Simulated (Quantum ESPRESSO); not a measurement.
Records of electronic-structure calculations.

**LiF (Griceite): modes at Γ and the response to a field**

The structure is cubic, space group Fm-3m (No. 225). Conventional cell: a = 3.905 Å, b = 3.905 Å, c = 3.905 Å, α = 90.00°, β = 90.00°, γ = 90.00°. Li has 6 F at 1.95 Å nearest. Nearest to F lie 6 Li at 1.95 Å. Farther neighbours and most contacts between anions are not listed.

- method: DFT LDA, scalar-relativistic, plane waves, PseudoDojo norm-conserving pseudopotentials
- program: Quantum ESPRESSO 7.5
- settings of one run: cutoff 92 Ry, 8×8×8 k-mesh, fixed occupations, response threshold 1.00e-18, field response on, q point (0, 0, 0)
- notes: These are harmonic frequencies at zero temperature: anharmonic shifts and linewidths and thermal expansion are left out.
- space group after relaxation: Fm-3m
- volume per atom: 7.44 Å³
- gap on the k-mesh: 9.76 eV
- highest optical zone-centre mode (no LO-TO term): 342.9 cm⁻¹
- highest mode moved by the LO-TO term: 671.9 cm⁻¹
- mean high-frequency dielectric constant: 2.11
- largest Born charge in size (third of the trace): 1.04 e
- mean static dielectric constant: 8.12
- imaginary optical modes at the zone centre (no q mesh in this session): none

At the LDA level the optical modes of LiF (Griceite) at the zone centre (no LO-TO term) lie at 343 cm⁻¹. Along the directions run, the highest mode that the macroscopic field moves lies at 672 cm⁻¹.

Measured cost of this study's runs, whether or not they are used above (LDA, LiF, 2 atoms, k-mesh 8×8×8), on shared hosts:

| program | run | cutoff | hardware | runs | wall time |
| --- | --- | --- | --- | --- | --- |
| Quantum ESPRESSO's pw.x | SCF | 92 Ry | 4 MPI ranks of Arm Neoverse V1 | 2 | 1.7 to 2.5 s each |
| Quantum ESPRESSO's pw.x | cell relaxation | 110 Ry | 4 MPI ranks of Arm Neoverse V1 | 1 | 11 s |
| Quantum ESPRESSO's ph.x | phonons by linear response | 92 Ry | 4 MPI ranks of Arm Neoverse V1 | 1 | 15 s |
| Quantum ESPRESSO's dynmat.x | zone-centre modes, IR and Raman | 92 Ry | 1 thread of Arm Neoverse V1 | 2 | 0.45 s each |

Each time is that of one step. Some steps read the files of earlier runs, which need not all be listed here.

[Hosts, paths, dates, database ids (printed as entryN), source tags and the programs' standing remarks are cut or masked in the printed files.]
